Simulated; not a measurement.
# Charge state −2 of V_B in BP (F-43m), part 2 of 2

How does the lattice of BP (F-43m) respond to V_B at charge −2, and which states lie at the filling edge? The model is a cell of 36 host atoms with 1 B taken out.

Plane-wave PAW DFT, r2SCAN; relaxation and single points of a defect supercell at fixed charge in a uniform background.

So far: The starting structure; Relaxing the atoms, r2SCAN.

## Step 3: Single point

Level of this step: plane-wave PAW DFT, r2SCAN; single point of a charged defect supercell on the structure relaxed with r2SCAN; PAW set soft_1.

The relaxed structure is kept and the sampling changed to a 2×2×2 shifted mesh. This run also reports how far each state near the gap is spread, and the spin density at the nuclei.

The sampling is now a 2×2×2 shifted mesh.

Contents of qm2_M1.point/input.yaml:

```yaml
crystal:
  checkpoint: "../qm2_M1.relax.run"
  host: checkpoint
total_charge: -2
basis:
  ecutwfc: 500
  xc_grid: 2
hamiltonian:
  xc: r2scan
  pseudopotentials: { kind: paw, paw: { folder: soft_1 } }
kpoints:
  mp_grid: { grid: [2, 2, 2], shift: [0.5, 0.5, 0.5] }
magnetization:
  spin_polarized: true
  initial_magnetization: 1
  spin_locking: { lock_magnetization: hard }
scf:
  occupations: { method: fermi_dirac, width: 0.01 }
  max_iter: 80
output:
  forces: true
  eigenvalues: true
  charged_corrections:
    epsilon: 9.31
    static_epsilon: 9.42
    defect_position: [0.5, 0.333333, 0.666667]
  eigenstates: { localisation: true }
  populations: true
  efg: {}
checkpoint:
  read: "../qm2_M1.relax.run"
  write: "../qm2_M1.point.run"
  compress: false
  write_wavefunctions: false
  write_every: 100000
```

Started as:

```sh
$ dft run input.yaml --threads 4 --pin off --max-ram 7536MiB --backend cpu --events-out ev --progress --plain --runs-dir out
```

Numbers of over 12 decimals in the logs are rounded to 6 here.

The program printed:

```text
[...]
crystal.checkpoint: the structure is that of <dir>, a `relax` run, at its step 5: its result, under r2scan at a charge of -2 e; 35 atoms read, 0 with a starting moment; crystal.structure_sha256 for this input is
[...]
Crystal: 35 atoms, lattice volume = 420.086 Å³
Basis set: ecut = 500 eV, 10687 PW (Γ), exchange–correlation on 96×144×144 points (8 copies of the dense FFT grid, shifted against one another)
Bands: 107, of which v1, the nominal top of the filled ones, is band 72 counted from 1 (71 counted from 0)
Symmetry: 1 space group operations
[...]
k-points: 4 of 8 (time reversal used)
[...]
Stability of the state it starts from, as read at its close in the collinear treatment: not read, because the mixer in use, unlike msr1, does not test its closes by its own steps (another_mixer); its run was given moments
Starting moments: Σ|m| = 1 μB on 35 of 35 sites; this step starts from the density that it was given
[...]
SCF iter  16: F=-16320.948871 eV  HF=-16320.948871 eV  |F-HF|=6.18e-11  |Δ(HF+E_count)|=  1.13e-10  Δρ=3.30e-7 (↑2.68e-7 ↓3.30e-7)  dr2=1.45e-9  dr2_τ=1.34e-11  dr2_m=4.53e-11  M=1.000 μB ∫|m|=1.061 μB  ethr=2.32e-12  ⟨swp⟩=3.0  Hψ=1485  notcnv=0
SCF 1 converged in 16 iterations: F = -16320.948871 eV  dr2 = 1.45e-9
[...]
this state was not tested for a lower state beside it, because the mixer in use, unlike msr1, does not test its closes by its own steps (another_mixer; see scf.mixing.algorithm and scf.lower_state_search)
SCF converged after 16 iterations
Magnetization: 1.0000 μB (72.0000 up, 71.0000 down)
Absolute magnetization: 1.0631 μB (∫|ρ↑−ρ↓|, with the PAW one-centre terms)
[...]
Per-site moments (μB) at R_I (Å): [(9.245814358317415e-5, 0.806575), (0.016681, 0.803930), (-0.000186663, 0.808101), [... 32 left out ...]
Free energy (F): -16320.948871 eV
[...]
Internal energy: -16320.946415 eV  (E = F + TS)
E sigma→0 (E₀):  -16320.947643 eV
Entropy (-TS):   -0.002456 eV (-0.070 meV/atom)
Fermi energy:    9.807919 (↑ 10.352521, ↓ 9.685700) eV
[...]
--- Forces (eV/Å), atoms counted from 1 ---
  atom   1  B     -0.39813983     0.00471633     0.02650962
  atom   2  P      0.18362744     0.06100335    -0.01547676
  [... 1 atom left out ...]
  atom   4  P      0.19487602    -0.51946922    -0.51764649
  [... 1 atom left out ...]
  atom   6  P     -0.30953735    -0.06764315    -0.21152760
  [... 2 atoms left out ...]
  atom   9  B     -0.13168573     0.04549620     0.00901881
  atom  10  P     -0.31451733    -0.20820259    -0.05980382
  atom  11  B      0.17655565    -0.02722072    -0.03368460
  [... 7 atoms left out ...]
  atom  19  B      0.18925679     0.15358506    -0.08825573
  [... 2 atoms left out ...]
  atom  22  P     -0.22430330     0.41811181     0.42788734
  atom  23  B     -0.16705768     0.15662634     0.12861954
  [... 3 atoms left out ...]
  atom  27  B     -0.16481260     0.13407791     0.16902675
  [... 4 atoms left out ...]
  atom  32  B      0.19291117    -0.08731635     0.15664480
  [... 3 atoms left out ...]
  max |Σ_I F_I| component: 2.08e-4 eV/Å
--- PAW observables at the nuclei: V_zz in 10²¹ V/m², potentials from the cell's mean, atoms counted from 1 ---
  [... 6 lines on atoms farther from the defect left out ...]
  atom   4  P  V_zz =    -2.727047   η = 0.2755   by run symmetry: allowed
            electrostatic potential = -1495.824857 V   contact ρ = 16088.705480 e/Å³   contact ρ_s (e/Å³): all electrons +1.444300, valence +1.352832
  [... 2 lines on atoms farther from the defect left out ...]
  atom   6  P  V_zz =    -6.203756   η = 0.0111   by run symmetry: allowed
[...]
atom   9  B  V_zz =    -0.413909   η = 0.2807   by run symmetry: allowed
[...]
atom  10  P  V_zz =    -6.236126   η = 0.0116   by run symmetry: allowed
[...]
atom  11  B  V_zz =    +0.267393   η = 0.8327   by run symmetry: allowed
[...]
atom  19  B  V_zz =    -0.359923   η = 0.4036   by run symmetry: allowed
[...]
atom  22  P  V_zz =    -5.653083   η = 0.0834   by run symmetry: allowed
[...]
atom  23  B  V_zz =    -0.372939   η = 0.0487   by run symmetry: allowed
[...]
atom  27  B  V_zz =    -0.374213   η = 0.0671   by run symmetry: allowed
[...]
atom  32  B  V_zz =    -0.359838   η = 0.3982   by run symmetry: allowed
[...]
--- Charged-cell corrections in eV (Makov–Payne, q = -2.000 e, ε = 9.310 of the electrons, 9.420 with the ions) ---
[...]
E_corr1          = +1.158280  (monopole, q²α_M/2εL)
  F Makov-Payne    = n/a  (the rows are of the electrons' constant alone; dft place-levels tells what screens the charge)
[...]
--- Band table (eV; the first three rows and the last of 8) ---
[...]
[... further k-points left out ...]
--- Löwdin populations: 35 sites ---
  site symbol       q [e]    m [muB]
     0      B      3.6583     0.0000
     1      P      4.3293     0.0370
  [... 1 atom left out ...]
     3      P      4.6418     0.2694
  [... 1 atom left out ...]
     5      P      4.7012     0.1570
  [... 2 atoms left out ...]
     8      B      3.6523     0.0051
     9      P      4.7021     0.1557
    10      B      3.6434     0.0282
  [... 7 atoms left out ...]
    18      B      3.6499     0.0109
  [... 2 atoms left out ...]
    21      P      4.7138     0.1539
    22      B      3.6698     0.0135
  [... 3 atoms left out ...]
    26      B      3.6698     0.0134
  [... 4 atoms left out ...]
    31      B      3.6496     0.0109
  [... 3 atoms left out ...]
  spilling = 0.008893 (of n_electrons = 143.000000)
```

Run time: 19 s. Hardware: 4 threads of AMD EPYC 9B45 (Zen 5), shared host; peak memory 1.8 GiB.

Under r2SCAN at a 2×2×2 shifted mesh the largest force component on this structure is 0.52 eV/Å, so it isn't at rest in these settings.

States next to the filling edge at the first k-point, on the run's own zero (eigenstates.tsv). The participation number counts the atoms that a state is spread over, of 35; bands count from 0.

| spin | band | energy (eV) | occupation | participation | largest share on | share |
| --- | --- | --- | --- | --- | --- | --- |
| down | 65 | 7.429 | 1.00 | 30.4 | P29 | 0.05 |
| down | 66 | 7.499 | 1.00 | 29.9 | B3 | 0.05 |
| down | 67 | 7.854 | 1.00 | 28.6 | P12 | 0.05 |
| down | 68 | 8.189 | 1.00 | 28.3 | B1 | 0.06 |
| down | 69 | 9.393 | 1.00 | 9.1 | P4 | 0.26 |
| down | 70 | 9.538 | 1.00 | 6.8 | P22 | 0.32 |
| down | 71 | 10.170 | 0.00 | 8.5 | P6 | 0.23 |
| down | 72 | 11.137 | 0.00 | 31.3 | P29 | 0.05 |
| down | 73 | 11.389 | 0.00 | 30.5 | P31 | 0.06 |
| down | 74 | 11.653 | 0.00 | 29.6 | P35 | 0.05 |
| down | 75 | 11.695 | 0.00 | 28.2 | P31 | 0.07 |
| up | 66 | 7.460 | 1.00 | 30.0 | B3 | 0.05 |
| up | 67 | 7.808 | 1.00 | 28.2 | P12 | 0.05 |
| up | 68 | 8.137 | 1.00 | 27.9 | B1 | 0.06 |
| up | 69 | 8.999 | 1.00 | 6.9 | P4 | 0.34 |
| up | 70 | 9.279 | 1.00 | 9.4 | P22 | 0.27 |
| up | 71 | 9.907 | 1.00 | 8.9 | P6 | 0.22 |
| up | 72 | 11.113 | 0.00 | 31.5 | P29 | 0.05 |
| up | 73 | 11.365 | 0.00 | 30.7 | P31 | 0.06 |
| up | 74 | 11.636 | 0.00 | 29.8 | P26 | 0.05 |
| up | 75 | 11.673 | 0.00 | 28.5 | P31 | 0.07 |
| up | 76 | 12.002 | 0.00 | 31.2 | P28 | 0.04 |

Löwdin populations of the atoms near the centre, and their excess over far atoms of the same element, which can also hold differences between inequivalent host sites (the log counts sites from 0):

| atom | distance from the centre (Å) | electrons | excess |
| --- | --- | --- | --- |
| P22 | 1.86 | 4.714 | 0.375 |
| P4 | 1.87 | 4.642 | 0.303 |
| P10 | 1.93 | 4.702 | 0.363 |
| P6 | 1.95 | 4.701 | 0.363 |
| B32 | 3.17 | 3.650 | -0.012 |
| B27 | 3.17 | 3.670 | 0.008 |
| B23 | 3.18 | 3.670 | 0.008 |
| B19 | 3.18 | 3.650 | -0.012 |

The largest moments in the atoms' spheres: P4 0.09, P22 0.06, P6 0.06, P10 0.06, B11 0.02, P16 0.02 μB.

Isotropic hyperfine couplings from the contact spin densities (Fermi contact term with core polarisation, no dipolar part), the largest:

| atom | isotope | distance from the centre (Å) | contact spin density (e/Å³) | A (MHz) |
| --- | --- | --- | --- | --- |
| P4 | 31P | 1.87 | 1.44 | 387.6 |
| P6 | 31P | 1.95 | 0.950 | 254.9 |
| P10 | 31P | 1.93 | 0.943 | 253.1 |
| P22 | 31P | 1.86 | 0.726 | 194.9 |
| P16 | 31P | 4.93 | 0.111 | 29.8 |
| P2 | 31P | 4.94 | 0.107 | 28.7 |
| P20 | 31P | 3.74 | 0.0749 | 20.1 |
| P33 | 31P | 3.75 | 0.0747 | 20.1 |
| P31 | 31P | 5.88 | 0.0535 | 14.4 |
| P14 | 31P | 4.93 | 0.0468 | 12.6 |

From the caveats of place-levels on the r2SCAN run of this state at a 2×2×2 shifted mesh, each cut to its opening words:

- charge −2 (1 μB): it parts from the run at its places by a charge that spreads by about 1.5 Å along one vector (1.4 Å or more is wide), by its potential at epsilon 9.31, taken [...]
- charge −2 (1 μB): the host's ions (past the first shell or, of a walk that freed a part, those that it held) aren't shown at rest: they stand up to 0.076 Å off their sites, 3.75 [...]
- charge −2 (1 μB): its moments are held at its close (magnetization.spin_locking), by a field of 0.111 eV a Bohr magneton, and its energy and levels are of the state that this [...]
- charge −2 (1 μB): flagged: stability check not made

## Step 4: Results

```yaml
charge: −2
total_moment: 1.00 μB, locked in the input
energy_gained_in_the_first_finished_relaxation_of_this_state_as_set_up: 0.98 eV, from the randomly displaced start
largest_displacement_from_the_ideal_sites: 0.10 Å
atoms_nearest_to_the_centre: P 1.86, P 1.87, P 1.93, P 1.95, B 3.17, B 3.17, B 3.18, B 3.18, B 3.18, B 3.19, B 3.19, B 3.21, B 3.22, B 3.22 Å
states_at_the_filling_edge: filled in part
```

In words: At charge −2 the cell relaxes by 0.98 eV from its start (a figure that depends in part on that start) in its first finished relaxation; after the last one (r2SCAN) atoms stand up to 0.10 Å from the ideal sites. place-levels (r2SCAN) holds charge −2 at 1 μB, and puts (−1/−2) at 1.34 eV (no change of the lowest state) and (−2/−3) at 1.25 eV (with band filling) (no change of the lowest state) above the valence top, with a gap of 1.24 eV. The energy fell by 0.975 eV from the randomly displaced start; against the sites as typed, P22 ends farthest off, by 0.10 Å, once the mean shift is taken out. Against a neutral run at the same places, place-levels reads the difference in charge as wide (1.53 Å where it is widest against the cell, wide from 1.36 Å); the carrier so read can be that of either run. Under r2SCAN at a 2×2×2 shifted mesh, some levels at the filling edge are filled in part, under a smearing of 0.01 eV. Keep in mind: the images are only 6.4 Å apart; r2SCAN makes the gap too small and tends to spread out bound carriers; force components of up to 0.52 eV/Å remain in a run at the final settings.

[Logs are printed without paths, hosts, clocks, repeated set-up lines and the standing remarks that a program may print on its own settings, such as how far it seeks lower states.]

[Hosts, paths, dates, database ids (printed as entryN), source tags and the programs' standing remarks are cut or masked in the printed files.]

[A defect's name tells the site on which it was built; relaxed atoms can leave that site.]

[For some hosts the program warned that the k-mesh of the response run may be too coarse for force constants and the static dielectric constant; such warnings are not shown here.]
